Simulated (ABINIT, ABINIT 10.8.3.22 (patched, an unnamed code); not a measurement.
# How the form of the self-energy moves the gap of SiC (Moissanite)

Aim: compare treatments of exchange, screening and correlation for the gap of SiC (Moissanite).

Calculated with ABINIT 10.8.3.22 (patched build); LDA and many-body steps on it, plane waves.

**What was measured.**

- Gap 3.33 eV: band gap at cryogenic temperature; bulk crystal (literature value) (quoted in “Silicon carbide diodes for neutron detection”, 2020, arxiv:2009.14696).

## 1. Starting point

Symmetry: P6_3mc, No. 186, hexagonal system. The conventional cell has a = 3.076 Å, b = 3.076 Å, c = 5.048 Å, α = 90.00°, β = 90.00°, γ = 120.00°. Nearest to Si lie 4 C at 1.87 to 1.94 Å. Nearest to C lie 4 Si at 1.87 to 1.94 Å. Farther neighbours are not listed.

The cell and positions come from the Crystallography Open Database and are kept as given unless a step says otherwise.

## 2. Empty states on the mesh, 3×3×2 mesh, 143 bands

This step: ABINIT 10.8.3.22 (patched build); DFT, LDA, plane waves, norm-conserving pseudopotentials.

The sums over transitions need many empty states on a uniform mesh; this step solves for them.

run.abi

```
acell 3*1.0 Angstrom
rprim 
  3.075999999976 0.000000000005 0.000000000000
  -1.537999999993 2.663894142018 0.000000000000
  0.000000000000 0.000000000000 5.048000000000
ntypat 2
znucl 14 6
natom 4
typat 1 1 2 2
xred 
  0.333333333333 0.666666666667 0.000000000000
  0.666666666667 0.333333333333 0.500000000000
  0.333333333333 0.666666666667 0.385000000000
  0.666666666667 0.333333333333 0.885000000000
pp_dirpath "pseudos"
pseudos "Si.upf, C.upf"
ecut 37
ngkpt 3 3 2
nshiftk 1
shiftk 0 0 0
kptopt 1
chksymbreak 0
iscf -2
irdden 1
istwfk *1
nband 143
nbdbuf 12
tolwfr 1e-09
nstep 60
prtvol 0
indata_prefix "in"
outdata_prefix "out"
tmpdata_prefix "tmp"
```

On the command line:

```bash
abinit run.abi > log
```

Numbers of over 12 decimals in the logs are rounded to 6 here.

Output:

```text
.Version 10.8.3.22 of ABINIT. v10.8.2 released Aug 2026.

 Symmetries : space group P6_3 m c (#186); Bravais hP (primitive hexag.)
[... echo of the input left out ...]
== DATASET  1 ==================================================================
-   mpi_nproc: 1, omp_nthreads: -1 (-1 if OMP is not activated)

--- !DatasetInfo
iteration_state: {dtset: 1, }
dimensions: {natom: 4, nkpt: 6, mband: 143, nsppol: 1, nspinor: 1, nspden: 1, mpw: 3018, }
cutoff_energies: {ecut:  37.0, pawecutdg:  -1.0, }
[...]
3.90150    3.90150    3.92816    3.97612    3.97612    3.98830    3.99223    3.99223
   4.00476    4.00476    4.00821    4.01902    4.14424    4.15247    4.17501    4.17501
   4.27128    4.29790    4.29790    4.49344    4.49351    4.54784    4.62885
 prteigrs : prtvol=0 or 1, do not print more k-points.

== END DATASET(S) ==============================================================
================================================================================

 -outvars: echo values of variables after computation  --------
            nband         143
             nkpt           6
          spgroup         186
 [... the other variables as echoed above ...]

 Calculation completed.
```

The job ended after 1.8 min (1 MPI rank of Arm Neoverse N1, shared host; peak memory 0.1 GiB).

This step gave:

* gap: 2.222 eV
* k of the valence top: 0, 0, 0
* k of the conduction bottom: 0.3333, 0.3333, 0
* least direct gap: 4.311 eV
* k points computed: 6
* lowest point of the top converged band, above the valence top: 101.6631 eV

On this mesh the gap is 2.222 eV.

The density comes from a self-consistent run that is not shown.

## 3. Screening, 3×3×2 mesh, 58 bands, screening to 141.5 eV

The RPA dielectric matrix is built and inverted for each q.

This step: RPA screening on LDA, plane waves, norm-conserving pseudopotentials.

Edit run.abi of step 2 so:

```diff
@@ -22,10 +22,11 @@
 chksymbreak 0
-iscf -2
-irdden 1
 istwfk *1
-nband 143
-nbdbuf 12
-tolwfr 1e-09
-nstep 60
-prtvol 0
+occopt 1
+irdwfk 1
+optdriver 3
+nband 58
+ecuteps 5.2
+inclvkb 2
+awtr 1
+symchi 1
 indata_prefix "in"
```

On the command line:

```bash
abinit run.abi > log
```

Output:

```text
.Version 10.8.3.22 of ABINIT. v10.8.2 released Aug 2026.

 Symmetries : space group P6_3 m c (#186); Bravais hP (primitive hexag.)
[... echo of the input left out ...]
== DATASET  1 ==================================================================
-   mpi_nproc: 1, omp_nthreads: -1 (-1 if OMP is not activated)

--- !DatasetInfo
iteration_state: {dtset: 1, }
dimensions: {natom: 4, nkpt: 6, mband: 58, nsppol: 1, nspinor: 1, nspden: 1, mpw: 3018, }
cutoff_energies: {ecut:  37.0, pawecutdg:  -1.0, }
electrons: {nelect:   1.60000000E+01, charge:   0.00000000E+00, occopt:   1.00000000E+00, tsmear:   1.00000000E-02, }

 SCREENING: Calculation of the susceptibility and dielectric matrices

 Based on a program developped by R.W. Godby, V. Olevano, G. Onida, and L. Reining.
 Incorporated in ABINIT by V. Olevano, G.-M. Rignanese, and M. Torrent.
.Using double precision arithmetic ; gwpc =  8

[... cell and pseudopotentials left out ...]
--------------------------------------------------------------------------------

 ==== K-mesh for the wavefunctions ====
 Number of points in the irreducible wedge :     6
[... list of points left out ...]
 Together with 12 symmetry operations and time-reversal symmetry
 yields    18 points in the full Brillouin Zone.

 ==== Q-mesh for the screening function ====
 Number of points in the irreducible wedge :     6
[... list of points left out ...]
 Together with 12 symmetry operations and time-reversal symmetry
 yields    18 points in the full Brillouin Zone.

 setmesh: FFT mesh size selected  =    20x   20x   36
          total number of points  =        14400

 vcoul_init : cutoff-mode = AUXILIARY_FUNCTION
 q-points for optical limit:   1
     1)      0.000010    0.000020    0.000030

- screening: taking advantage of time-reversal symmetry
- Maximum band index for partially occupied states nbvw = 8
- Remaining bands to be divided among processors   nbcw = 50
- Number of bands treated by each node ~50

 Number of electrons calculated from density =   16.0000; Expected =   16.0000
 average of density, n =  0.057319
 r_s =    1.6089
 omega_plasma =   23.0944 [eV]

 calculating chi0 at frequencies [eV] :
  1    0.000000E+00    0.000000E+00
  2    0.000000E+00    2.309436E+01

--------------------------------------------------------------------------------
  q-point number  1        q = ( 0.000000, 0.000000, 0.000000) [r.l.u.]
--------------------------------------------------------------------------------
[... chi0 elements left out ...]
 For q-point:  0.000010 0.000020 0.000030
  dielectric constant =   8.8010
  dielectric constant without local fields =   9.6346

  Average fulfillment of the sum rule on Im[epsilon] for q-point    1 :     69.26  [%]
[... wings left out ...]
  q-point number  2        q = ( 0.333333, 0.000000, 0.000000) [r.l.u.]
--------------------------------------------------------------------------------
[... chi0 elements left out ...]
  Average fulfillment of the sum rule on Im[epsilon] for q-point    2 :     76.63  [%]

 [... 4 further q-points ...]
```

The job ended after 16 s (1 MPI rank; peak memory 0.16 GiB).

This step gave:

```yaml
eps_infinity_with_local_fields_on_this_mesh_along_the_program_s_q_direction: 8.801
the_same_without_local_fields: 9.635
plasma_frequency: 23.09 eV
plane_waves_in_the_screening_matrix: 147
```

Local fields lower ε∞ by 9 %. On a Γ-centred mesh this coarse the value itself is usually too large, while a short band sum pulls it down.

## 4. G0W0, Godby-Needs plasmon pole

The self-energy is evaluated for the states that the input lists, and the levels follow from it, in one-shot runs by the linearised quasiparticle equation.

This step: G0W0 on LDA, plane waves, norm-conserving pseudopotentials.

Edit run.abi of step 3 so:

```diff
@@ -25,8 +25,19 @@
 irdwfk 1
-optdriver 3
+optdriver 4
 nband 58
+gwcalctyp 0
+ecutsigx 37
+symsigma 1
+nkptgw 3
+kptgw 
+  0.0000000000 0.0000000000 0.0000000000
+  0.3333333333 0.3333333333 0.0000000000
+  0.3333333333 0.0000000000 0.0000000000
+bdgw 
+  6 10
+  7 10
+  7 10
 ecuteps 5.2
-inclvkb 2
-awtr 1
-symchi 1
+irdscr 1
+ppmodel 1
 indata_prefix "in"
```

On the command line:

```bash
abinit run.abi > log
```

Output:

```text
.Version 10.8.3.22 of ABINIT. v10.8.2 released Aug 2026.

 Symmetries : space group P6_3 m c (#186); Bravais hP (primitive hexag.)
[... echo of the input left out ...]
== DATASET  1 ==================================================================
-   mpi_nproc: 1, omp_nthreads: -1 (-1 if OMP is not activated)

--- !DatasetInfo
iteration_state: {dtset: 1, }
dimensions: {natom: 4, nkpt: 6, mband: 58, nsppol: 1, nspinor: 1, nspden: 1, mpw: 3018, }
cutoff_energies: {ecut:  37.0, pawecutdg:  -1.0, }
electrons: {nelect:   1.60000000E+01, charge:   0.00000000E+00, occopt:   1.00000000E+00, tsmear:   1.00000000E-02, }

 SIGMA: Calculation of the GW corrections

 Based on a program developped by R.W. Godby, V. Olevano, G. Onida, and L. Reining.
 Incorporated in ABINIT by V. Olevano, G.-M. Rignanese, and M. Torrent.
.Using double precision arithmetic ; gwpc =  8

[... cell and pseudopotentials left out ...]
--------------------------------------------------------------------------------

 ==== K-mesh for the wavefunctions ====
 Number of points in the irreducible wedge :     6
[... list of points left out ...]
 Together with 12 symmetry operations and time-reversal symmetry
 yields    18 points in the full Brillouin Zone.

 ==== Q-mesh for screening function ====
 Number of points in the irreducible wedge :     6
[... list of points left out ...]
 Together with 12 symmetry operations and time-reversal symmetry
 yields    18 points in the full Brillouin Zone.

 vcoul_init : cutoff-mode = AUXILIARY_FUNCTION
 q-points for optical limit:   1
     1)      0.000010    0.000020    0.000030
 setmesh: FFT mesh size selected  =    27x   27x   54
          total number of points  =        39366

 Number of electrons calculated from density =   16.0000; Expected =   16.0000
 average of density, n =  0.057319
 r_s =    1.6089
 omega_plasma =   23.0944 [eV]

 === KS Band Gaps ===
  >>>> For spin  1
   Minimum direct gap =   4.3111 [eV], located at k-point      :   0.3333  0.0000  0.0000
   Fundamental gap    =   2.2220 [eV], Top of valence bands at :   0.0000  0.0000  0.0000
                                       Bottom of conduction at :   0.3333  0.3333  0.0000
 SIGMA fundamental parameters:
 PLASMON POLE MODEL  1
 number of plane-waves for SigmaX                 2997
 number of plane-waves for SigmaC and W            147
 number of plane-waves for wavefunctions          2997
 number of bands                                    58
 number of independent spin polarizations            1
 number of spinorial components                      1
 number of k-points in IBZ                           6
 number of q-points in IBZ                           6
 number of symmetry operations                      12
 number of k-points in BZ                           18
 number of q-points in BZ                           18
 number of frequencies for dSigma/dE                 9
 frequency step for dSigma/dE [eV]                0.25
 number of omega for Sigma on real axis              0
 max omega for Sigma on real axis  [eV]           0.00
 zcut for avoiding poles [eV]                     0.10

 EPSILON^-1 parameters (SCR file):
 dimension of the eps^-1 matrix on file            147
 dimension of the eps^-1 matrix used               147
 number of plane-waves for wavefunctions          2997
 number of bands                                    58
 number of q-points in IBZ                           6
 number of frequencies                               2
 number of real frequencies                          1
 number of imag frequencies                          1

 matrix elements of self-energy operator (all in [eV])

 Perturbative Calculation

--- !SelfEnergy_ee
iteration_state: {dtset: 1, }
kpoint     : [   0.000,    0.000,    0.000, ]
spin       : 1
KS_gap     :    4.582
QP_gap     :    5.355
Delta_QP_KS:    0.772
data: !SigmaeeData |
     Band     E0 <VxcDFT>   SigX SigC(E0)      Z dSigC/dE  Sig(E)    E-E0       E
        6   7.133 -14.990 -17.767   2.770   0.797  -0.255 -14.995  -0.006   7.127
        7   7.133 -14.990 -17.767   2.770   0.797  -0.255 -14.995  -0.006   7.127
        8   7.406 -14.790 -16.951   2.291   0.800  -0.251 -14.687   0.103   7.509
        9  11.988 -12.231  -6.614  -4.531   0.808  -0.238 -11.355   0.876  12.864
       10  13.440 -12.726  -6.990  -4.715   0.799  -0.251 -11.909   0.817  14.256

--- !SelfEnergy_ee
iteration_state: {dtset: 1, }
kpoint     : [   0.333,    0.333,    0.000, ]
spin       : 1
KS_gap     :    6.273
QP_gap     :    7.288
Delta_QP_KS:    1.014
data: !SigmaeeData |
     Band     E0 <VxcDFT>   SigX SigC(E0)      Z dSigC/dE  Sig(E)    E-E0       E
        7   3.355 -12.968 -16.502   3.129   0.789  -0.268 -13.287  -0.320   3.035
[...]
--- !SelfEnergy_ee
iteration_state: {dtset: 1, }
kpoint     : [   0.333,    0.000,    0.000, ]
spin       : 1
KS_gap     :    4.311
QP_gap     :    5.236
Delta_QP_KS:    0.925
data: !SigmaeeData |
     Band     E0 <VxcDFT>   SigX SigC(E0)      Z dSigC/dE  Sig(E)    E-E0       E
[...]
8   6.203 -14.579 -17.688   2.927   0.795  -0.258 -14.724  -0.145   6.057
        9  10.514 -10.835  -5.676  -4.209   0.821  -0.217 -10.055   0.780  11.294
       10  12.172 -11.492  -6.132  -4.258   0.815  -0.227 -10.594   0.898  13.070

== END DATASET(S) ==============================================================
================================================================================

 -outvars: echo values of variables after computation  --------
           etotal      0.0000000000E+00
            nband          58
             nkpt           6
          spgroup         186
 [... the other variables as echoed above ...]

 Calculation completed.
```

Wall time 15 s (1 MPI rank); peak memory 0.16 GiB.

Numbers from this step:

```
G0W0 gap on the points computed              : 2.814 eV
starting gap on the mesh                     : 2.222 eV
k of the valence top                         : 0, 0, 0
k of the conduction bottom                   : 0.3333, 0.3333, 0
Z at the valence top                         : 0.8
Z at the conduction bottom                   : 0.829
least direct G0W0 gap on the computed points : 5.237 eV
```

The gap on the mesh goes from 2.22 eV to 2.81 eV, a correction of +0.59 eV.

## 5. G0W0, Hybertsen-Louie plasmon pole

Edit run.abi of step 4 so:

```diff
@@ -41,3 +41,3 @@
 irdscr 1
-ppmodel 1
+ppmodel 2
 indata_prefix "in"
```

On the command line:

```bash
abinit run.abi > log
```

Output:

```text
.Version 10.8.3.22 of ABINIT. v10.8.2 released Aug 2026.

 Symmetries : space group P6_3 m c (#186); Bravais hP (primitive hexag.)
[... echo of the input left out ...]
== DATASET  1 ==================================================================
-   mpi_nproc: 1, omp_nthreads: -1 (-1 if OMP is not activated)

--- !DatasetInfo
iteration_state: {dtset: 1, }
dimensions: {natom: 4, nkpt: 6, mband: 58, nsppol: 1, nspinor: 1, nspden: 1, mpw: 3018, }
cutoff_energies: {ecut:  37.0, pawecutdg:  -1.0, }
electrons: {nelect:   1.60000000E+01, charge:   0.00000000E+00, occopt:   1.00000000E+00, tsmear:   1.00000000E-02, }

 SIGMA: Calculation of the GW corrections

 Based on a program developped by R.W. Godby, V. Olevano, G. Onida, and L. Reining.
 Incorporated in ABINIT by V. Olevano, G.-M. Rignanese, and M. Torrent.
.Using double precision arithmetic ; gwpc =  8

[... cell and pseudopotentials left out ...]
--------------------------------------------------------------------------------

 ==== K-mesh for the wavefunctions ====
 Number of points in the irreducible wedge :     6
[... list of points left out ...]
 Together with 12 symmetry operations and time-reversal symmetry
 yields    18 points in the full Brillouin Zone.

 ==== Q-mesh for screening function ====
 Number of points in the irreducible wedge :     6
[... list of points left out ...]
 Together with 12 symmetry operations and time-reversal symmetry
 yields    18 points in the full Brillouin Zone.

 vcoul_init : cutoff-mode = AUXILIARY_FUNCTION
 q-points for optical limit:   1
     1)      0.000010    0.000020    0.000030
 setmesh: FFT mesh size selected  =    27x   27x   54
          total number of points  =        39366

 Number of electrons calculated from density =   16.0000; Expected =   16.0000
[...]
number of plane-waves for wavefunctions          2997
 number of bands                                    58
 number of q-points in IBZ                           6
 number of frequencies                               2
 number of real frequencies                          1
 number of imag frequencies                          1

 matrix elements of self-energy operator (all in [eV])

 Perturbative Calculation

--- !SelfEnergy_ee
iteration_state: {dtset: 1, }
kpoint     : [   0.000,    0.000,    0.000, ]
spin       : 1
KS_gap     :    4.582
QP_gap     :    5.352
Delta_QP_KS:    0.770
data: !SigmaeeData |
     Band     E0 <VxcDFT>   SigX SigC(E0)      Z dSigC/dE  Sig(E)    E-E0       E
        6   7.133 -14.990 -17.767   2.593   0.820  -0.220 -15.141  -0.152   6.981
        7   7.133 -14.990 -17.767   2.593   0.820  -0.220 -15.141  -0.152   6.981
        8   7.406 -14.790 -16.951   2.150   0.822  -0.217 -14.799  -0.009   7.397
[...]
--- !SelfEnergy_ee
iteration_state: {dtset: 1, }
kpoint     : [   0.333,    0.333,    0.000, ]
spin       : 1
KS_gap     :    6.273
QP_gap     :    7.353
Delta_QP_KS:    1.080
data: !SigmaeeData |
     Band     E0 <VxcDFT>   SigX SigC(E0)      Z dSigC/dE  Sig(E)    E-E0       E
[...]
--- !SelfEnergy_ee
iteration_state: {dtset: 1, }
kpoint     : [   0.333,    0.000,    0.000, ]
spin       : 1
KS_gap     :    4.311
QP_gap     :    5.268
Delta_QP_KS:    0.957
data: !SigmaeeData |
     Band     E0 <VxcDFT>   SigX SigC(E0)      Z dSigC/dE  Sig(E)    E-E0       E
[...]
9  10.514 -10.835  -5.676  -4.383   0.838  -0.193 -10.185   0.650  11.164
       10  12.172 -11.492  -6.132  -4.380   0.834  -0.199 -10.675   0.818  12.990

== END DATASET(S) ==============================================================
================================================================================

 -outvars: echo values of variables after computation  --------
           etotal      0.0000000000E+00
            nband          58
             nkpt           6
          spgroup         186
 [... the other variables as echoed above ...]

 Calculation completed.
```

Wall time 15 s (1 MPI rank); peak memory 0.16 GiB.

Numbers from this step:

| Item | Value |
| --- | --- |
| G0W0 gap on the points computed | 2.788 eV |
| starting gap on the mesh | 2.222 eV |
| k of the valence top | 0, 0, 0 |
| k of the conduction bottom | 0.3333, 0.3333, 0 |
| Z at the valence top | 0.822 |
| Z at the conduction bottom | 0.844 |
| least direct G0W0 gap on the computed points | 5.268 eV |

Against G0W0 in ABINIT (3×3×2 mesh, 58 bands, screening to 141.5 eV, Godby-Needs plasmon pole), the gap moves by −0.026 eV.

## 6. G0W0, von der Linden-Horsch plasmon pole

Edit run.abi of step 5 so:

```diff
@@ -41,3 +41,3 @@
 irdscr 1
-ppmodel 2
+ppmodel 3
 indata_prefix "in"
```

On the command line:

```bash
abinit run.abi > log
```

Output:

```text
.Version 10.8.3.22 of ABINIT. v10.8.2 released Aug 2026.

 Symmetries : space group P6_3 m c (#186); Bravais hP (primitive hexag.)
[... echo of the input left out ...]
== DATASET  1 ==================================================================
-   mpi_nproc: 1, omp_nthreads: -1 (-1 if OMP is not activated)

--- !DatasetInfo
iteration_state: {dtset: 1, }
dimensions: {natom: 4, nkpt: 6, mband: 58, nsppol: 1, nspinor: 1, nspden: 1, mpw: 3018, }
cutoff_energies: {ecut:  37.0, pawecutdg:  -1.0, }
[...]
Band     E0 <VxcDFT>   SigX SigC(E0)      Z dSigC/dE  Sig(E)    E-E0       E
[...]
9  10.514 -10.835  -5.676  -4.478   0.844  -0.185 -10.260   0.575  11.088
       10  12.172 -11.492  -6.132  -4.470   0.839  -0.192 -10.745   0.747  12.919

== END DATASET(S) ==============================================================
================================================================================

 -outvars: echo values of variables after computation  --------
           etotal      0.0000000000E+00
            nband          58
             nkpt           6
          spgroup         186
 [... the other variables as echoed above ...]

 Calculation completed.
```

Wall time 7.4 s (1 MPI rank); peak memory 0.15 GiB.

This step gave:

- G0W0 gap on the points computed: 2.747 eV
- starting gap on the mesh: 2.222 eV
- k of the valence top: 0, 0, 0
- k of the conduction bottom: 0.3333, 0.3333, 0
- least direct G0W0 gap on the computed points: 5.220 eV

Against G0W0 in ABINIT (3×3×2 mesh, 58 bands, screening to 141.5 eV, Godby-Needs plasmon pole), the gap moves by −0.067 eV.

[end of part 1 of 2]

[Paths, hosts, dates, memory and timing lines, banners, echoed tables and standing remarks are left out of the program output.]

[Logs are printed without paths, hosts, clocks, repeated set-up lines and the standing remarks that a program may print on its own settings, such as how far it seeks lower states.]

[Runs of the session that timed out or met a known fault of the program may be left out.]

[Hosts, paths, dates, database ids (printed as entryN), source tags and the programs' standing remarks are cut or masked in the printed files.]

[G0W0 gaps are taken among the corrected bands and points alone; a level outside them can change the order at an edge.]

[Where the unnamed code stands beside ABINIT at settings called matched, ABINIT's density can come from a denser mesh and the files from another edition; pairs whose starting gaps differed by over 0.03 eV were left out, so agreement reads better than it is.]
